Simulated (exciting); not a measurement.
RbScS2, space group R-3m, Sc K edge of atom 2, with 6 S at 2.61 Å (octahedral, site symmetry -3m); the tensor is averaged over the atoms equivalent by symmetry. Method: exciting, all-electron LAPW+lo, PBEsol, exchange and screened direct term (singlet BSE), 3×3×3 shifted k points, 43 conduction bands, |G+q| up to 3 bohr⁻¹, full RPA screening with nempty = 73, Lorentzian half width 0.45 eV.

```xyz
4
Lattice="1.9149 1.1056 7.5520 -1.9149 1.1056 7.5520 0.0000 -2.2112 7.5520" Properties=species:S:1:pos:R:3 pbc="T T T"
Rb    0.0000    0.0000    0.0000
Sc    0.0000    0.0000   11.3280
S     0.0000    0.0000   17.4879
S     0.0000    0.0000    5.1681
```

Energy from the Kohn–Sham onset, core level to the lowest empty state found on the meshes used; scaled to the maximum of the polarisation mean:

```
E (eV)  curve 1  curve 2
  -2.5     0.02     0.02
  -2.0     0.02     0.02
  -1.5     0.02     0.03
  -1.0     0.03     0.04
  -0.5     0.03     0.07
   0.0     0.04     0.10
   0.5     0.06     0.11
   1.0     0.09     0.10
   1.5     0.14     0.12
   2.0     0.16     0.15
   2.5     0.21     0.20
   3.0     0.41     0.37
   3.5     0.58     0.52
   4.0     0.52     0.56
   4.5     0.78     0.82
   5.0     0.94     0.83
   5.5     1.09     0.95
   6.0     1.03     0.85
   6.5     0.92     0.88
   7.0     0.95     0.89
   7.5     0.95     0.79
   8.0     0.90     0.68
   8.5     0.64     0.61
   9.0     0.44     0.56
   9.5     0.37     0.50
  10.0     0.36     0.49
  10.5     0.44     0.60
  11.0     0.60     0.72
  11.5     0.65     0.74
  12.0     0.62     0.73
  12.5     0.59     0.85
  13.0     0.70     0.80
  13.5     0.82     0.61
  14.0     0.77     0.51
  14.5     0.79     0.45
  15.0     0.69     0.51
  15.5     0.64     0.62
  16.0     0.60     0.65
  16.5     0.53     0.69
  17.0     0.51     0.67
  17.5     0.56     0.63
  18.0     0.62     0.59
  18.5     0.50     0.57
  19.0     0.50     0.59
  19.5     0.58     0.59
  20.0     0.60     0.62
  20.5     0.66     0.71
```

The curves are the diagonal elements of Im ε for ε ∥ c and ⊥ c. Which is which?

Curve 1: ε ∥ c, maxima 5.7 eV (1.10), 7.2 eV (0.96) and 13.6 eV (0.82); 5 lower ones aren't listed. Curve 2: ε ⊥ c, maxima 5.5 eV (0.95), 6.7 eV (0.90) and 12.7 eV (0.90); 5 lower ones aren't listed. A K edge probes the empty p states along ε, which follow the bonds' lengths and directions.

Wall times in the study that this comes from, which may hold more runs than are used here (exciting, PBEsol, LAPW, RbScS2, 4 atoms, k-mesh 3×3×3), all on 2 MPI ranks of Arm Neoverse V1, shared host:

| run | empty bands | runs | wall time |
| --- | --- | --- | --- |
| SCF | – | 2 | 39 to 40 s each |
| core-level BSE | 43 | 1 | 29 min |

Each time is that of one step. Some steps read the files of earlier runs, which need not all be listed here.

[Banner, clock and machine lines of the logs are left out without a mark of their own.]

[Logs are printed without paths, hosts, clocks, repeated set-up lines and the standing remarks that a program may print on its own settings, such as how far it seeks lower states.]

[Hosts, paths, dates, database ids (printed as entryN), source tags and the programs' standing remarks are cut or masked in the printed files.]
